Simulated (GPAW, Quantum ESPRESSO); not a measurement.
# Near-edge structure at the S K edge of NaYS2 (R-3m), part 2 of 2

What does one-electron theory with a core hole give for the S K edge of NaYS2 (R-3m)?

GPAW 26.7.0; X-ray absorption from dipole matrix elements to empty bands, plane-wave PAW LDA.

So far. Step 2 (Ground state of the crystal): The mesh shows a gap of 2.16 eV, so the hole is first treated in a charged cell, without the excited electron. Step 3 (Spectrum without a core hole, S atom 2): Main maxima below 24 eV (height): 3.8 eV (1.19), 6.5 eV (1.98), 14.6 eV (1.05) and 20.7 eV (0.88). A K edge sees empty p states; the first features are S p mixed into the empty d states of the Y neighbours, and the broad ones above probably into the cations' higher empty bands.

## Step 5: Spectrum with FCH, S atom 2

The holes are 6.9 Å apart. In GPAW the data set carries the hole's charge, so charge=0 means a charged cell and charge=-1 a neutral one. The excited electron is left out and a uniform background balances the charge. After the field has converged, empty bands are computed with the density fixed and the dipole matrix elements are summed.

xas.py reads:

```python
import numpy as np
from ase import Atoms
from ase.parallel import parprint, paropen
from gpaw import GPAW, PW, FermiDirac, Mixer, MixerDif, setup_paths
from gpaw.test import gen
setup_paths.insert(0, '.')
gen('S', name='fch1s', xcname='LDA', corehole=(1, 0, 1), write_xml=True)
from gpaw.mpi import world
world.barrier()

atoms = Atoms('Y3S6Na3',
    cell=[[0, 6.85961402, 0],
     [5.9406, 3.42980701, 0],
     [-1.9802, -1.143269, -6.62233333]],
    scaled_positions=[[0, 0.5, 0.5],
     [0.33333333, 0.83333333, 0.5],
     [0.66666667, 0.16666667, 0.5],
     [0, 0.2426, 0.7278],
     [0.33333333, 0.57593333, 0.7278],
     [0.66666667, 0.90926667, 0.7278],
     [0, 0.7574, 0.2722],
     [0.33333333, 0.09073333, 0.2722],
     [0.66666667, 0.42406667, 0.2722],
     [0, 0, 0],
     [0.33333333, 0.33333333, 0],
     [0.66666667, 0.66666667, 0]],
    pbc=True)
atoms.calc = calc = GPAW(legacy_gpaw=True, mode=PW(500, force_complex_dtype=True), xc='LDA', setups={3: 'fch1s'},
    kpts={'size': (3, 3, 2), 'gamma': True}, occupations=FermiDirac(0.02),
    charge=0, mixer=Mixer(0.1, 5, 50), maxiter=150,
    convergence={'density': 0.0001, 'eigenstates': 1e-6}, txt='scf.txt')
energy = atoms.get_potential_energy() + calc.get_reference_energy()
ef = calc.get_fermi_level()
out = dict(energy=energy, fermi=ef, forces=atoms.get_forces().tolist())
parprint(f'all-electron energy {energy:.4f} eV, Fermi level {ef:.4f} eV')
ev = np.array([[calc.get_eigenvalues(k, s) for k in range(len(calc.get_ibz_k_points()))] for s in range(calc.get_number_of_spins())])
out['homo'], out['lumo'], out['counts'] = ev[ev < ef].max(), ev[ev > ef].min(), sorted(set((ev < ef).sum((0, 2)).tolist()))
out['filled'] = (ev[:, 0] < ef).sum(1).tolist()

from ase.units import Ha
from gpaw.xas import dipole_matrix_elements
nb = int(calc.get_number_of_electrons() / 2) + 178
top, nb = nb, nb + 8 + nb // 12
nscf = calc.fixed_density(kpts={'size': (3, 3, 3), 'gamma': True}, nbands=nb,
    convergence={'bands': top, 'eigenstates': 5e-3}, maxiter=60, txt='nscf.txt')
cell = atoms.cell.array
ops = [cell.T @ U.T @ np.linalg.inv(cell.T) for U in nscf.wfs.kd.symmetry.op_scc]
filled = [45]  # bands filled in the ground state, by spin
E = np.arange(-6, 34, 0.1)
fwhm = np.interp(E, [4, 25], [0.9, 3.5])
Y, X, zero, highest = 0, 0, 1e9, 1e9
for spin in range(nscf.get_number_of_spins()):
    wfs = nscf.wfs
    mine = wfs.bd.get_slice()  # this rank's bands
    A = dipole_matrix_elements(wfs.setups[3])
    eps = np.zeros((wfs.kd.nibzkpts, nb))
    d = np.zeros((3, A.shape[1], wfs.kd.nibzkpts, nb), complex)
    for kpt in wfs.kpt_u:
        if kpt.s == spin and 3 in kpt.P_ani:
            eps[kpt.k, mine] = kpt.eps_n * Ha
            d[:, :, kpt.k, mine] = (kpt.weight * wfs.nspins / 2) ** 0.5 * np.inner(A, kpt.P_ani[3])
    world.sum(eps)
    world.sum(d)
    T = np.einsum('amkn,bmkn->abkn', d, d.conj()).real
    T = sum(np.einsum('ai,ijkn,bj->abkn', R, T, R) for R in ops) / len(ops)
    empty = np.ones_like(eps, bool) & (np.arange(nb) >= filled[spin])
    zero, highest = min(zero, eps[empty].min()), min(highest, eps[:, top - 1].min())
    lines = [(eps, T, empty)] if spin == 0 else lines + [(eps, T, empty)]
for eps, T, empty in lines:
    f = np.einsum('aakn->akn', T).reshape(3, -1)
    x = eps.ravel() - zero
    w = np.interp(x, E, fwhm) / 2.35482
    g = np.exp(-0.5 * ((E[:, None] - x) / w) ** 2) / (w * (2 * np.pi) ** 0.5)
    Y = Y + (f * empty.ravel()) @ g.T
    X = X + (f * ~empty.ravel()) @ g.T
out.update(E=E.round(2).tolist(), xas=Y.tolist(), xes=X.tolist(), zero=zero, valid=highest - zero, nk=len(eps), nb=nb)
for i in range(0, len(E), 10):
    parprint(f'{E[i]:7.2f}', *(f'{v:10.3e}' for v in Y[:, i]))
import json
with paropen('out.json', 'w') as f:
    json.dump(out, f)
```

Run with:

```console
$ OMP_NUM_THREADS=1 mpirun -n 4 gpaw python xas.py
```

Numbers of over 12 decimals in the logs are rounded to 6 here.

The log of the run:

```text
Input parameters:
  convergence: {density: 0.0001,
                eigenstates: 1e-06}
  kpts: {gamma: True,
         size: (3, 3, 2)}
  maxiter: 150
  mixer: {backend: pulay,
          beta: 0.1,
          method: separate,
          nmaxold: 5,
          weight: 50}
  mode: {ecut: 500.0,
         force_complex_dtype: True,
         name: pw}
  occupations: {fixmagmom: False,
                name: fermi-dirac,
                width: 0.02}
  setups: {3: fch1s}

Initialize ...

[... PAW data sets ...]

Reference energy: -351622.258697  # eV

Spin-paired calculation

[... convergence settings ...]
Symmetries present (total): 1
  [... symmetry matrices ...]

18 k-points: 3 x 3 x 2 Monkhorst-Pack grid + [0.000000,0.000000,1/4]
10 k-points in the irreducible part of the Brillouin zone
       k-points in crystal coordinates                weights
   0:     0.00000000    0.00000000    0.00000000          1/18
   1:     0.00000000    0.00000000    0.50000000          1/18
   2:     0.00000000    0.33333333    0.00000000          2/18
   3:     0.00000000    0.33333333    0.50000000          2/18
   4:     0.33333333   -0.33333333    0.00000000          2/18
   5:     0.33333333   -0.33333333    0.50000000          2/18
   6:     0.33333333    0.00000000    0.00000000          2/18
   7:     0.33333333    0.00000000    0.50000000          2/18
   8:     0.33333333    0.33333333    0.00000000          2/18
   9:     0.33333333    0.33333333    0.50000000          2/18

Wave functions: Plane wave expansion
  Cutoff energy: 500.000 eV
  Number of coefficients (min, max): 6838, 6891
  Pulay-stress correction: 0.000000 eV/Ang^3 (de/decut=0.000000)
  Using FFTW library
  Wavefunction extrapolation:
    Improved wavefunction reuse through dual PAW basis

Occupation numbers: Fermi-Dirac:
  width: 0.0200  # eV

Eigensolver
   Davidson(niter=2)

Densities:
  Coarse grid: 36*36*40 grid
  Fine grid: 72*72*80 grid
  Total Charge: 1.000000

Density mixing:
  Method: separate
  Backend: pulay
  Linear mixing parameter: 0.1
  old densities: 5
  Width of damping distribution: 1.1
  Damping of long wavelength oscillations: 50

[... Hamiltonian set-up ...]
Number of atoms: 12
Number of atomic orbitals: 84
Number of bands in calculation: 58
Number of valence electrons: 90
Bands to converge: occupied

... initialized

Initializing position-dependent things.

Density initialized from atomic densities
Creating initial wave functions:
  58 bands from LCAO basis set

                      Na

              Na
                S
       Na
         SY        SY
                      S

             YS

       S

Atomic positions and initial magnetic moments

Positions:
   0 Y      1.980200    1.143269   -3.311167    ( 0.0000,  0.0000,  0.0000)
   1 Y      3.960400    4.573076   -3.311167    ( 0.0000,  0.0000,  0.0000)
   2 Y      0.000000    4.573076   -3.311167    ( 0.0000,  0.0000,  0.0000)
   3 S      0.000000    0.000000   -4.819734    ( 0.0000,  0.0000,  0.0000)
   4 S      1.980200    3.429807   -4.819734    ( 0.0000,  0.0000,  0.0000)
   5 S      3.960400    6.859614   -4.819734    ( 0.0000,  0.0000,  0.0000)
   6 S      3.960400    2.286538   -1.802599    ( 0.0000,  0.0000,  0.0000)
   7 S     -0.000000    2.286538   -1.802599    ( 0.0000,  0.0000,  0.0000)
   8 S      1.980200    5.716345   -1.802599    ( 0.0000,  0.0000,  0.0000)
   9 Na     0.000000    0.000000    0.000000    ( 0.0000,  0.0000,  0.0000)
  10 Na     1.980200    3.429807    0.000000    ( 0.0000,  0.0000,  0.0000)
  11 Na     3.960400    6.859614    0.000000    ( 0.0000,  0.0000,  0.0000)

Unit cell:
           periodic     x           y           z      points  spacing
  1. axis:    yes    0.000000    6.859614    0.000000    36     0.1650
  2. axis:    yes    5.940600    3.429807    0.000000    36     0.1581
  3. axis:    yes   -1.980200   -1.143269   -6.622333    40     0.1656

  Lengths:   6.859614   6.859614   7.005966
  Angles:  109.048605  99.391818  60.000000

Effective grid spacing dv^(1/3) = 0.1733

iter:   1   -91.920682
iter:   2   -90.479182   -1.45  -1.12
iter:   3   -88.198166   -0.94  -1.20
iter:   4   -88.168631   -2.17  -1.48
iter:   5   -88.219887   -1.94  -1.54
iter:   6   -88.148688   -2.12  -1.96
iter:   7   -88.116879   -2.62  -2.21
iter:   8   -88.114246c  -4.13  -2.57
iter:   9   -88.113553c  -3.51  -2.79
iter:  10   -88.111532c  -4.04  -2.81
iter:  11   -88.111483c  -5.34  -3.39
iter:  12   -88.111450c  -5.94  -3.48
iter:  13   -88.111454c  -5.98  -3.65
iter:  14   -88.111443c  -6.64c -3.71
iter:  15   -88.111439c  -6.81c -3.79
iter:  16   -88.111440c  -6.48c -3.87
iter:  17   -88.111440c  -7.08c -4.07c

Converged after 17 iterations.

Dipole moment: (-0.576643, -0.332925, -0.439551) |e|*Ang

Energy contributions relative to reference atoms: (reference = -351622.258697)

Kinetic:        +34.948690
Potential:      -58.564712
External:        +0.000000
XC:             -63.770138
Entropy (-ST):   -0.000000
Local:           -0.725280
SIC:             +0.000000
--------------------------
Free energy:    -88.111440
Extrapolated:   -88.111440

Showing only first 2 kpts
 Kpt  Band  Eigenvalues  Occupancy
  0    43      3.37279    2.00000
  0    44      3.39812    2.00000
  0    45      6.80009    0.00000
  0    46      6.80620    0.00000

  1    43      3.28437    2.00000
  1    44      3.30579    2.00000
  1    45      6.84137    0.00000
[...]
Fermi level: 4.50528

Gap: 2.419 eV
Transition (v -> c):
  (s=0, k=0, n=44, [0.00, 0.00, 0.00]) -> (s=0, k=5, n=45, [0.33, -0.33, 0.50])
Direct/indirect transitions are different
Direct gap: 2.587 eV
Transition at: (s=0, k=6, n=44, [0.33, 0.00, 0.00])

Forces in eV/Ang:
  0 Y     0.85478    0.49351    0.68011
  1 Y    -0.85146    0.49283    0.69751
  2 Y     0.00108   -0.98380    0.69751
  3 S    -0.00026   -0.00015   -0.29258
  4 S    -0.00130    0.00696    0.15667
  5 S     0.00538   -0.00461    0.15667
  6 S     0.00682    0.00394   -0.49702
  7 S     0.03755   -0.08215   -0.49389
  8 S    -0.05237    0.07359   -0.49389
  9 Na   -0.19811   -0.11438   -0.20101
 10 Na   -0.00059    0.22957   -0.21006
 11 Na    0.19852   -0.11529   -0.21006
Scalar-relativistic atomic LDA calculation for S (Sulfur, Z=16)
Core hole in 1s state (1s occupation: 1.0)
450 radial gridpoints.
|------------------------------------------------|
|------------------------------------------------|
[... the atom generator's iteration count ...]

Energy contributions:
-------------------------
Kinetic:     +307.027779
XC:           -20.036781
Potential:   -593.463960
-------------------------
Total:       -306.472962

state      eigenvalue         ekin         rmax
-----------------------------------------------
1s^1.0 :   -94.587655   125.271961        0.063
2s^2.0 :    -9.346963    20.537295        0.374
2p^6.0 :    -7.528664    20.376522        0.303
3s^2.0 :    -1.141348     3.532854        1.290
3p^4.0 :    -0.722112     2.839097        1.384
-----------------------------------------------
(units: Bohr and Hartree)

Generating PAW setup
Kinetic energy of the core from tauc = 289.375410
Cutoffs:
rc(s)=1.840
rc(p)=1.850
rc(d)=1.700
rc(vbar)=1.720
rc(comp)=1.430
rc(nct)=1.850

Kinetic energy of the core states: 288.605682
Charge: 1.0
Core electrons: 9.0
Valence electrons: 6.0
Pseudo-core charge: 0.024693
Shape function alpha=4.890
Pseudo-electron charge 6.344591
state    eigenvalue         norm
--------------------------------
3s(2) :    -1.141348     1.235204
*s    :    -0.141348
3p(4) :    -0.722112     0.962372
*p    :     0.277888
*d    :     0.000000
--------------------------------

Diagonalizing with gridspacing h=0.050

state   all-electron     PAW
-------------------------------
3s:      -1.141348    -1.142157
3p:      -0.722112    -0.722797
*d:                   -0.153507
*f:                   -0.016109
-------------------------------
all-electron energy -351710.3701 eV, Fermi level 4.5053 eV
[...]
31.00  1.988e-06  1.978e-06  1.930e-06
  32.00  1.920e-06  1.915e-06  2.120e-06
  33.00  1.953e-06  1.952e-06  2.359e-06
```

The S K spectrum, S atom 2, full core hole (charged cell) (energy from the lowest empty level; intensity scaled to a mean of 1 over the first 20 eV; polarised curves are means over the symmetry-equivalent atoms):

```csv
E (eV),isotropic,ε ⊥ c,ε ∥ c
-2.0,0.00,0.00,0.00
-1.5,0.00,0.00,0.00
-1.0,0.00,0.00,0.00
-0.5,0.04,0.02,0.08
0.0,0.20,0.12,0.36
0.5,0.44,0.36,0.59
1.0,0.69,0.66,0.74
1.5,0.66,0.64,0.69
2.0,0.84,0.90,0.73
2.5,1.02,1.18,0.71
3.0,1.30,1.56,0.78
3.5,1.60,1.83,1.14
4.0,1.34,1.21,1.60
4.5,1.47,1.17,2.06
5.0,1.70,1.45,2.20
5.5,1.72,1.56,2.02
6.0,1.77,1.84,1.61
6.5,1.68,1.91,1.23
7.0,1.41,1.59,1.06
7.5,1.13,1.23,0.93
8.0,0.98,1.08,0.78
8.5,0.88,0.97,0.70
9.0,0.77,0.80,0.70
9.5,0.71,0.68,0.76
10.0,0.71,0.65,0.82
10.5,0.75,0.69,0.86
11.0,0.83,0.80,0.91
11.5,0.93,0.90,0.99
12.0,0.96,0.91,1.06
12.5,0.91,0.82,1.08
13.0,0.85,0.74,1.08
13.5,0.86,0.75,1.07
14.0,0.92,0.85,1.06
14.5,0.99,0.96,1.03
15.0,1.03,1.05,0.99
15.5,1.02,1.06,0.92
16.0,0.95,1.01,0.83
16.5,0.86,0.92,0.74
17.0,0.77,0.81,0.68
17.5,0.72,0.75,0.67
18.0,0.72,0.73,0.70
18.5,0.77,0.77,0.76
19.0,0.83,0.83,0.83
19.5,0.88,0.88,0.89
20.0,0.91,0.91,0.92
20.5,0.92,0.92,0.92
21.0,0.90,0.90,0.89
21.5,0.86,0.87,0.85
22.0,0.83,0.84,0.82
22.5,0.82,0.82,0.80
23.0,0.82,0.82,0.81
23.5,0.85,0.85,0.85
24.0,0.90,0.89,0.92
24.5,0.97,0.96,1.00
25.0,1.05,1.03,1.08
25.5,1.12,1.11,1.14
26.0,1.18,1.18,1.17
26.5,1.21,1.24,1.16
27.0,1.22,1.26,1.12
27.5,1.19,1.26,1.06
28.0,1.14,1.22,0.99
28.5,1.07,1.15,0.92
29.0,0.99,1.06,0.85
29.5,0.91,0.97,0.80
30.0,0.84,0.88,0.76
30.5,0.80,0.82,0.75
31.0,0.77,0.78,0.76
31.5,0.77,0.76,0.79
32.0,0.78,0.75,0.83
```

Main maxima below 24 eV (height): 1.1 eV (0.70), 3.5 eV (1.60), 6.0 eV (1.77), 11.9 eV (0.96), 15.2 eV (1.03) and 20.3 eV (0.92). 

The hole costs E(hole) − E(ground) = 2468.05 eV, and the lowest empty level of the hole cell on the spectrum's mesh lies at 5.81 eV, which puts the zero at 2473.87 eV. One term is added: -16.82 eV, since the hole is spin-paired here and a spin-polarised one costs that much less in the free atom (computed apart). The photon energy is then 2457.05 eV. The functional and the charged cell's background leave an error in such absolute values: in the free atom LDA prices this hole 9.1 eV below PBE (computed apart), and PBE is itself good to a few eV.

## Step 6: Excitation energy, S atom 2

With the excited electron kept in the cell the system stays neutral, and the energy difference is an excitation energy by itself. In a small cell that electron takes up a good share of the lowest empty band, or all of one, which shifts the value from the true onset.

Changed against the first core-hole run: core hole to XCH, with the smearing that suits a partly filled band.

scf.py reads:

```python
import numpy as np
from ase import Atoms
from ase.parallel import parprint, paropen
from gpaw import GPAW, PW, FermiDirac, Mixer, MixerDif, setup_paths
from gpaw.test import gen
setup_paths.insert(0, '.')
gen('S', name='fch1s', xcname='LDA', corehole=(1, 0, 1), write_xml=True)
from gpaw.mpi import world
world.barrier()

atoms = Atoms('Y3S6Na3',
    cell=[[0, 6.85961402, 0],
     [5.9406, 3.42980701, 0],
     [-1.9802, -1.143269, -6.62233333]],
    scaled_positions=[[0, 0.5, 0.5],
     [0.33333333, 0.83333333, 0.5],
     [0.66666667, 0.16666667, 0.5],
     [0, 0.2426, 0.7278],
     [0.33333333, 0.57593333, 0.7278],
     [0.66666667, 0.90926667, 0.7278],
     [0, 0.7574, 0.2722],
     [0.33333333, 0.09073333, 0.2722],
     [0.66666667, 0.42406667, 0.2722],
     [0, 0, 0],
     [0.33333333, 0.33333333, 0],
     [0.66666667, 0.66666667, 0]],
    pbc=True)
atoms.calc = calc = GPAW(legacy_gpaw=True, mode=PW(500, force_complex_dtype=True), xc='LDA', setups={3: 'fch1s'},
    kpts={'size': (3, 3, 2), 'gamma': True}, occupations=FermiDirac(0.04),
    charge=-1, mixer=Mixer(0.1, 5, 50), maxiter=150,
    convergence={'density': 0.0001, 'eigenstates': 1e-6}, txt='scf.txt')
energy = atoms.get_potential_energy() + calc.get_reference_energy()
ef = calc.get_fermi_level()
out = dict(energy=energy, fermi=ef, forces=atoms.get_forces().tolist())
parprint(f'all-electron energy {energy:.4f} eV, Fermi level {ef:.4f} eV')
ev = np.array([[calc.get_eigenvalues(k, s) for k in range(len(calc.get_ibz_k_points()))] for s in range(calc.get_number_of_spins())])
out['homo'], out['lumo'], out['counts'] = ev[ev < ef].max(), ev[ev > ef].min(), sorted(set((ev < ef).sum((0, 2)).tolist()))
out['filled'] = (ev[:, 0] < ef).sum(1).tolist()
import json
with paropen('out.json', 'w') as f:
    json.dump(out, f)
```

Run with:

```console
$ OMP_NUM_THREADS=1 mpirun -n 4 gpaw python scf.py
```

The log of the run:

```text
Input parameters:
  charge: -1
  convergence: {density: 0.0001,
                eigenstates: 1e-06}
  kpts: {gamma: True,
         size: (3, 3, 2)}
  maxiter: 150
  mixer: {backend: pulay,
          beta: 0.1,
          method: separate,
          nmaxold: 5,
          weight: 50}
  mode: {ecut: 500.0,
         force_complex_dtype: True,
         name: pw}
  occupations: {fixmagmom: False,
[...]
3s(2) :    -1.141348     1.235204
*s    :    -0.141348
3p(4) :    -0.722112     0.962372
*p    :     0.277888
*d    :     0.000000
--------------------------------

Diagonalizing with gridspacing h=0.050

state   all-electron     PAW
-------------------------------
3s:      -1.141348    -1.142157
3p:      -0.722112    -0.722797
*d:                   -0.153507
*f:                   -0.016109
-------------------------------
all-electron energy -351704.4811 eV, Fermi level 5.9831 eV
[key lines of the parts left out:]
Converged after 17 iterations.
Dipole moment: (-0.553062, -0.319310, -0.436762) |e|*Ang
Free energy:    -82.235279
Fermi level: 5.98310
```

Hardware: 4 MPI ranks.

The total-energy difference is 2473.94 eV. With the free-atom term of -16.82 eV for this edge, the photon energy is 2457.12 eV.

## Step 7: With and without the hole

Both curves are counted from their own zero, so only the shift of weight within the empty states shows.

```csv
E (eV),no hole,FCH
-2.0,0.00,0.00
-1.0,0.00,0.00
0.0,0.12,0.20
1.0,0.57,0.69
2.0,0.63,0.84
3.0,0.86,1.30
4.0,1.18,1.34
5.0,1.12,1.70
6.0,1.78,1.77
7.0,1.81,1.41
8.0,1.44,0.98
9.0,1.14,0.77
10.0,0.86,0.71
11.0,0.82,0.83
12.0,0.91,0.96
13.0,0.95,0.85
14.0,1.03,0.92
15.0,1.04,1.03
16.0,0.94,0.95
17.0,0.82,0.77
18.0,0.75,0.72
19.0,0.78,0.83
20.0,0.86,0.91
21.0,0.87,0.90
22.0,0.81,0.83
23.0,0.74,0.82
24.0,0.73,0.90
25.0,0.81,1.05
26.0,0.99,1.18
27.0,1.16,1.22
28.0,1.21,1.14
29.0,1.11,0.99
30.0,0.92,0.84
31.0,0.80,0.77
32.0,0.77,0.78
```

With each curve scaled to its own mean, the area from −2 to 6 eV with the hole is 6.9 against 5.3, and the centre of weight from −1 to 20 eV moves by -0.4 eV: the hole pulls the absorber's empty states down.

## Step 8: Runs not followed above

These runs aren't followed: redraws of a spectrum that repeat one shown, runs with a planted fault or a state judged unsound, or a program's part that gave no sound spectrum.

| program | step | status | elapsed |
| --- | --- | --- | --- |
| Quantum ESPRESSO | ground state | converged | 96 s |
| Quantum ESPRESSO | no core hole | timeout | 9.5 min |
| Quantum ESPRESSO | supercell ground state | converged | 86 s |
| Quantum ESPRESSO | core-hole potential | converged | 0.71 s |
| Quantum ESPRESSO | supercell with FCH | converged | 70 s |
| Quantum ESPRESSO | spectrum with FCH | timeout | 15 min |
| Quantum ESPRESSO | supercell with XCH | converged | 88 s |
| Quantum ESPRESSO | edge energy | converged | 0 s |

## Step 9: Results

- absorber and edge: S K, atom 2 of the ground-state input (counted from 1)
- surroundings: 3 Y at 2.74 Å and 3 Na at 2.91 Å (distorted octahedral, site symmetry 3m)
- highest intensity below 16 eV: 6.0 eV above the zero, height 1.77
- photon energy of the zero, with the added terms: 2457.0 eV (raw 2473.9 eV; LDA puts this hole about 9 eV below PBE, itself good to a few eV)

In words: The S K edge of atom 2, with 3 Y at 2.74 Å and 3 Na at 2.91 Å (distorted octahedral, site symmetry 3m), has its highest intensity of the first 16 eV at 6.0 eV above the zero, near 2463 eV in photon energy (LDA puts this hole about 9 eV below PBE, itself good to a few eV), 1.8 times the mean level of the first 20 eV (Gaussian full width 0.9 eV up to 4 eV, rising linearly to 3.5 eV at 25 eV). With each curve scaled to its own mean, the area from −2 to 6 eV with the hole is 6.9 against 5.3, and the centre of weight from −1 to 20 eV moves by -0.4 eV: the hole pulls the absorber's empty states down. The neutral-cell energy lies +0.1 eV from the charged-cell zero, a gap made of the charged-cell error and of where the added electron settles. At the S K edge of atom 2 polarisation matters most near 3.2 eV, where the curves differ by 0.9 on this scale. The same cell was also set up in Quantum ESPRESSO; that part failed, was judged unsound or used a data set known to give false states; its runs are listed without their results. The mesh is coarse (0.37 Å⁻¹ between points), so small maxima may be mesh ripples. The structure is a published determination, not relaxed.

[Banner, clock and machine lines of the logs are left out without a mark of their own.]

[Logs are printed without paths, hosts, clocks, repeated set-up lines and the standing remarks that a program may print on its own settings, such as how far it seeks lower states.]

[Hosts, paths, dates, database ids (printed as entryN), source tags and the programs' standing remarks are cut or masked in the printed files.]

[Lists of maxima count a maximum above −3 eV only where it reaches 4 % of the highest in the window and stands out from its surroundings by 2 % of it (1.5 % where it reaches 55 %); shoulders and weaker maxima are passed over, and of the rest the first, up to two pre-edge ones and the few strongest are named.]

[This study's Quantum ESPRESSO runs used version 7.5.]
